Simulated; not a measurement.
# Bilayer T-PbI2: surface electronic structure, part 2 of 4

Aim: the bands that angle-resolved photoemission would see on bilayer T-PbI2, and the vacuum level. Spin–orbit coupling is left out of the bands unless a step names it.

DFT, PBEsol, plane-wave PAW, default files, scalar-relativistic.

So far, gap on the k-mesh (eV): step 2 (relaxing the atoms) 2.22.

### 3. Bands by layer (continued)

A(k,E), top over k along the path and E. Zero: valence-band maximum.

Ten even steps from '_' (0.01 eV⁻¹) to '@' (2.50 eV⁻¹), each cell a mean:
```
__________..........::------::::....::::::::::::::::....____
....__________________________________......::::::..........
++====----::....__________________....::----------------==++
==++++++++++++====::..........::==++++++++========++++++++==
::::::----==++++++**************++==--------::--------::::::
____________....------::::::------::::::..........__________
____________________..::::::....____________________________
____________________________________________________________
____________________________________________________________
____________________________________________________________
::::::::::------------::::::------::::::............::::::::
==--------------==++##@@@@@@##++++++++++============------==
--------====++****##%%######%%%%**++====++++++++++++====----
::::----========++==::::..::::--==++++++++==========--::::::
++++++========--....__________....::----::::::::----====++++
======--::::..______________________..::::::::::::::--======
__________________________________________..............____
____________________________________________________________
____________________________________________________________
____________________________________________________________
____________________________________________________________
__________________..............____________________________
```
Columns: k along the path (Å⁻¹) from 0 to 2.18; rows upwards: E (eV) from -6.58 to 5.83.

A(k,E), middle over k along the path and E. Zero: valence-band maximum.

Ten even steps from '0' (0.02 eV⁻¹) to '9' (2.81 eV⁻¹), each cell a mean:
```
000011110000000001221111112100
000000000000000000011222211000
433322100000000000112222222334
233343332100000123333333333332
111122333333333332222222222111
000000012322112321111111100000
000000000012221000000000000000
000000000000000000000000000000
000000000000000000000000000000
000000000011111000000000000000
223333344433333433322211222322
554444445678887666666666554445
333344566789999865444444444433
223344456554344566655544433222
555544443210001233333444455555
655443210000000001223222233556
111100000000000000001122221111
000000000000000000000000000000
000000000000000000000000000000
000000000000000000000000000000
000000000000000000000000000000
000000000000000000000000000000
```
Columns: k along the path (Å⁻¹) from 0 to 2.18; rows upwards: E (eV) from -6.58 to 5.83.

Peaks of A(k,E) at the labelled points: for each region the eleven nearest the zero at most, each over 6 % of that point's highest, and the highest may be left out; weight and spread sum the levels within three half widths or 0.3 eV, so near peaks share levels. Peaks of the spectral function, the first 40 of 66 rows:

```
point  weight on  E (eV)  A (1/eV)  weight near the peak  rms spread of levels (eV)
    K      total   -2.95     4.545                     5                      0.189
    K      total   -2.61     6.066                     6                      0.234
    K      total   -1.39     3.858                     2                          0
    K      total   -0.77     4.328                     3                      0.123
    K      total   -0.07     2.205                     2                       0.24
    K      total    3.63     3.741                     4                      0.296
    K      total    4.25     5.264                     4                       0.16
    K        top   -2.59     1.959                 1.808                      0.224
    K        top   -1.39     1.305                 0.696                          0
    K        top   -0.77     1.231                  0.86                      0.126
    K        top   -0.07     0.624                 0.592                       0.24
    K        top    3.63     1.422                 1.524                      0.296
    K        top    4.25     1.868                 1.375                      0.155
    K     middle   -2.97     2.054                 1.994                      0.187
    K     middle   -2.63      2.17                 2.381                      0.243
    K     middle   -1.39     1.247                 0.607                          0
    K     middle   -0.77     1.864                 1.279                      0.118
    K     middle   -0.07     0.956                 0.816                      0.239
    K     middle    3.63     0.896                 0.949                      0.296
    K     middle    4.27     1.528                 1.247                      0.168
    Γ      total   -1.73     2.603                     3                      0.285
    Γ      total   -0.85     10.76                    10                      0.164
    Γ      total   -0.03     2.493                     1                          0
    Γ      total    2.31     3.073                     2                      0.083
    Γ      total    3.29      5.68                     4                      0.081
    Γ      total    5.71      3.28                     2                      0.051
    Γ        top   -0.85     3.681                 3.114                      0.139
    Γ        top   -0.05     0.665                 0.233                          0
    Γ        top    2.31     1.008                 0.645                      0.083
    Γ        top    3.29     2.254                   1.6                      0.081
    Γ        top    5.71     1.159                 0.729                      0.051
    Γ     middle   -1.75     1.415                   2.1                      0.276
    Γ     middle   -1.09     3.897                 3.769                      0.189
    Γ     middle   -0.03     1.161                 0.534                          0
    Γ     middle    2.31     1.048                 0.708                      0.083
    Γ     middle    3.29      1.16                 0.798                      0.081
    M      total   -3.35     2.186                     2                      0.188
    M      total   -3.01     2.344                     2                      0.188
    M      total   -1.87     4.633                     5                      0.323
    M      total   -1.05     4.875                     5                      0.252
```

The DOS has structure finer than the step of the table below, so its rows give means over 1 eV, whole bins alone (the curve runs from -17.9 to 7.24 eV). Peaks (eV: height): total -16.0: 84.6, -11.4: 16.5, -1.3: 12.2; I 5p -2.3: 7.00, -1.3: 11.1, -0.8: 10.5, -0.3: 8.02; I 5s -11.4: 15.5; Pb 6s -7.4: 6.77, -0.3: 1.25; Pb 6p -2.7: 1.96, 3.4: 6.84, 4.0: 5.97, 4.5: 2.57.

DOS against E, zero at the valence-band maximum; means over each step; values in states/eV/cell:

```
E (eV)    total     I 5p     I 5s    Pb 6s    Pb 6p    Pb 5d
   -17        0        0        0        0        0        0
   -16     20.0   0.0320   0.0435   2.2e-4  0.00274     19.9
   -15   2.5e-4        0        0        0        0   2.5e-4
   -14        0        0        0        0        0        0
   -13   3.7e-4        0   3.1e-4   5.1e-5        0        0
   -12     3.80   0.0304     3.32    0.195    0.244  0.00970
   -11     4.20  0.00942     3.92   0.0324    0.203   0.0359
   -10        0        0        0        0        0        0
    -9        0        0        0        0        0        0
    -8    0.277   0.0426  0.00558    0.228   3.0e-5        0
    -7     3.72    0.556    0.265     2.89  0.00126   7.0e-4
    -6  0.00586   8.0e-4  0.00102  0.00403        0        0
    -5        0        0        0        0        0        0
    -4   0.0226   0.0150   2.3e-4   3.6e-5  0.00714        0
    -3     3.87     2.73   0.0437   0.0121     1.06  0.00255
    -2     6.92     5.42   0.0629   0.0331     1.36  0.00494
    -1     9.58     8.95   0.0284    0.143    0.377   0.0220
     0     3.60     3.07  0.00609    0.447   0.0457  0.00255
     1        0        0        0        0        0        0
     2    0.108  0.00649  0.00987   9.8e-5   0.0868        0
     3     3.90    0.735    0.160  0.00116     2.81   1.9e-4
     4     7.22     1.88    0.108   9.3e-4     4.70   2.5e-4
     5     1.32    0.261  0.00672   5.7e-4    0.444        0
     6     4.05   0.0240   6.4e-4   7.4e-4   0.0242        0
```

Simulated valence spectra by photon energy, shown to 13 eV, since a deeper line would dwarf them at some energies; the 100 % can be that line's tail at the edge; this run's widths, added to any smearing of the DOS itself: Gaussian 0.6 eV, Lorentzian 0.1 eV. Intensity against binding energy, zero at the valence-band maximum; values in % of the maximum within 13 eV:

```
binding energy (eV)  21.2 eV  40.8 eV  1486.7 eV  5950 eV
                 -1     1.02     1.01      0.966    0.667
                  0     33.2     30.0       31.3     22.2
                  1     98.7     97.5       82.7     53.7
                  2     64.2     60.1       55.1     38.6
                  3     30.3     26.1       27.5     20.4
                  4     1.32     1.26       1.33    0.984
                  5    0.394    0.487      0.543    0.431
                  6    0.383    0.489      0.905    0.904
                  7     7.92     6.16       23.4     27.5
                  8    0.997    0.969       2.87     3.27
                  9    0.117    0.467      0.690    0.609
                 10   0.0706    0.691       1.21     1.08
                 11        -     11.9       39.4     38.7
                 12        -     10.2       41.0     42.2
```

Maxima picked by a test of local sharpness, so broad peaks and shoulders can be missing; peaks within 0.45 eV of a curve's cut are left out. Valence peaks, by row:

```
photon energy (eV)  binding energy (eV)  height (% of the maximum within 13 eV)  main shell  its share (%)
              21.2                7.235                                   9.691        I 5p          68.06
              21.2                1.085                                     100        I 5p           97.9
              40.8                15.94                                    1160       Pb 5d          99.95
              40.8                11.44                                   27.93        I 5s           81.5
              40.8                7.235                                   7.202        I 5p          85.04
              40.8                1.135                                     100        I 5p          97.09
              1487                15.94                                   896.5       Pb 5d          99.87
              1487                11.44                                     100        I 5s           95.1
              1487                7.235                                   27.75       Pb 6s          67.43
              1487                1.035                                   83.05        I 5p          96.17
              5950                15.94                                   547.4       Pb 5d          99.81
              5950                11.49                                     100        I 5s          95.25
              5950                7.235                                   32.79       Pb 6s          78.78
              5950                1.035                                   53.92        I 5p          93.28
```

From the valence-band maximum. Table of planar mean, electrostatic potential by z:

z (Å), planar mean, electrostatic potential (eV) and a bar from the least value:
```
      0.0       6.20 ##############################
      0.5       6.20 ##############################
      1.0       6.20 ##############################
      1.5       6.20 ##############################
      2.0       6.20 ##############################
      2.5       6.20 ##############################
      3.0       6.20 ##############################
      3.5       6.20 ##############################
      4.0       6.20 ##############################
      4.5       6.20 ##############################
      5.0       6.19 ##############################
      5.5       6.14 ##############################
      6.0       5.92 #############################
      6.5       4.92 ##########################
      7.0       1.67 #################
      7.5       0.76 ###############
      8.0       0.00 #############
      8.5      -0.59 ###########
      9.0      -3.08 ####
      9.5      -4.52 
     10.0      -3.60 ###
     10.5      -0.81 ##########
     11.0      -0.31 ############
     11.5       0.71 ###############
     12.0       1.18 ################
     12.5       4.36 #########################
     13.0       4.90 ##########################
     13.5       2.25 ###################
     14.0       0.62 ##############
     14.5       0.23 #############
     15.0      -0.70 ###########
     15.5      -2.53 ######
     16.0      -4.47 
     16.5      -3.94 ##
     17.0      -0.98 ##########
     17.5      -0.46 ###########
     18.0       0.77 ###############
     18.5       0.92 ###############
     19.0       4.03 ########################
     19.5       5.72 #############################
     20.0       6.10 ##############################
     20.5       6.18 ##############################
     21.0       6.20 ##############################
     21.5       6.20 ##############################
     22.0       6.20 ##############################
     22.5       6.20 ##############################
     23.0       6.20 ##############################
     23.5       6.20 ##############################
     24.0       6.20 ##############################
     24.5       6.20 ##############################
     25.0       6.20 ##############################
     25.5       6.20 ##############################
```

Window up to 7.2 eV. Shell moments, by row:

```
element  shell  occupied states an atom  centre of occupied part (eV)  rms width of occupied part (eV)  centre up to the window's top (eV)  rms width up to the window's top (eV)
      I     5s                    1.923                        -11.22                            1.567                              -10.69                                  3.131
      I     5p                    5.214                        -1.617                            1.465                             -0.9418                                  2.273
     Pb     6s                    1.991                        -6.397                            2.796                              -6.382                                  2.825
     Pb     6p                    1.649                        -3.498                            3.278                               1.628                                  3.743
     Pb     5d                    9.999                        -15.91                            0.636                              -15.91                                 0.6457
```

The spectra weight each projected shell by its atomic cross section (Dirac–Hartree–Slater) and angular factor, for linear light with the analyser at 10° from the polarisation. Broadening, on top of any smearing of the DOS itself: a Gaussian of 0.6 eV and a Lorentzian of 0.1 eV plus 0 times the binding energy (full widths), Fermi edge at 77 K. Each atom is damped by exp[−depth/(λ cos θ)], θ = 75° from the normal, λ from the universal curve. Curves are cut 10 eV under the photon energy, above any shell that the free atom's threshold puts out of reach, or at the lower edge of the window: 10.3 eV at 21.2 eV, 17.9 eV at 40.8 eV, 17.9 eV at 1486.7 eV and 17.9 eV at 5950 eV. Dipole terms alone, which is rough above 3 keV; no background, satellites or final-state effects.

Share of each shell in the spectrum's area (%), by photon energy:

```
shell  21.2 eV  40.8 eV  1486.7 eV  5950 eV
 I 5s      0.0      1.9        9.5     14.1
 I 5p     93.2     18.1       18.5     17.5
Pb 6s      1.5      0.0        2.2      4.6
Pb 6p      5.3      1.1        1.0      1.9
Pb 5d      0.0     78.8       68.8     62.0
```

Regions along c: top from 15.2 to 22.0 Å, middle from 10.5 to 15.2 Å.

States with weight above 0.08 nearest the zero at K of the zone, within the window kept, -6.9 to 5.8 eV (levels that the program groups as degenerate share a row):

```
E (eV)  weight, total  weight, top  weight, middle
 -2.98           2.00         0.50            0.99
 -2.64           1.00         0.24            0.52
 -2.58           2.00         0.76            0.48
 -2.33           1.00         0.31            0.39
 -1.40           2.00         0.70            0.61
 -0.78           2.00         0.54            0.91
 -0.52           1.00         0.32            0.36
 -0.04           1.00         0.27            0.45
  3.63           2.00         0.77            0.46
  4.22           2.00         0.75            0.49
```

States with weight above 0.08 nearest the zero at Γ of the zone, within the window kept, -6.9 to 5.8 eV (levels that the program groups as degenerate share a row):

```
E (eV)  weight, total  weight, top  weight, middle
 -1.76           1.00         0.19            0.62
 -1.16           2.00         0.26            1.48
 -1.00           1.00         0.42            0.15
 -0.99           2.00         0.65            0.70
 -0.82           2.00         0.86            0.28
 -0.74           1.00         0.43            0.13
 -0.71           2.00         0.49            1.02
  0.00           1.00         0.23            0.53
  2.22           1.00         0.33            0.35
  2.38           1.00         0.32            0.36
```

States with weight above 0.08 nearest the zero at M of the zone, within the window kept, -6.9 to 5.8 eV (levels that the program groups as degenerate share a row):

```
E (eV)  weight, total  weight, top  weight, middle
 -2.33           1.00         0.23            0.53
 -2.09           1.00         0.24            0.52
 -1.88           1.00         0.34            0.32
 -1.81           1.00         0.37            0.25
 -1.36           1.00         0.32            0.35
 -1.07           1.00         0.38            0.23
 -1.03           1.00         0.33            0.34
 -0.73           1.00         0.25            0.50
 -0.66           1.00         0.28            0.45
 -0.41           1.00         0.28            0.43
```

The largest force component on a free atom is 0.062 eV/Å. The relaxation held a dispersion term that this run leaves out, so the two needn't agree; the term doesn't enter the levels.

Cost of the run (SCF, states at listed k-points and DOS, PBEsol, PbI2, 6 atoms, k-mesh 6×6×1, cutoff 420 eV): 23 s of wall time on 4 threads of Arm Neoverse V1, shared host.

(Part 2 of 4 ends here.)

[Logs are printed without paths, hosts, clocks, repeated set-up lines and the standing remarks that a program may print on its own settings, such as how far it seeks lower states.]

[Hosts, paths, dates, database ids (printed as entryN), source tags and the programs' standing remarks are cut or masked in the printed files.]

[Maps of the electrostatic potential energy from the program leave out the sawtooth potential of an applied field or a dipole correction, so their vacuum need not be flat; work functions include it.]
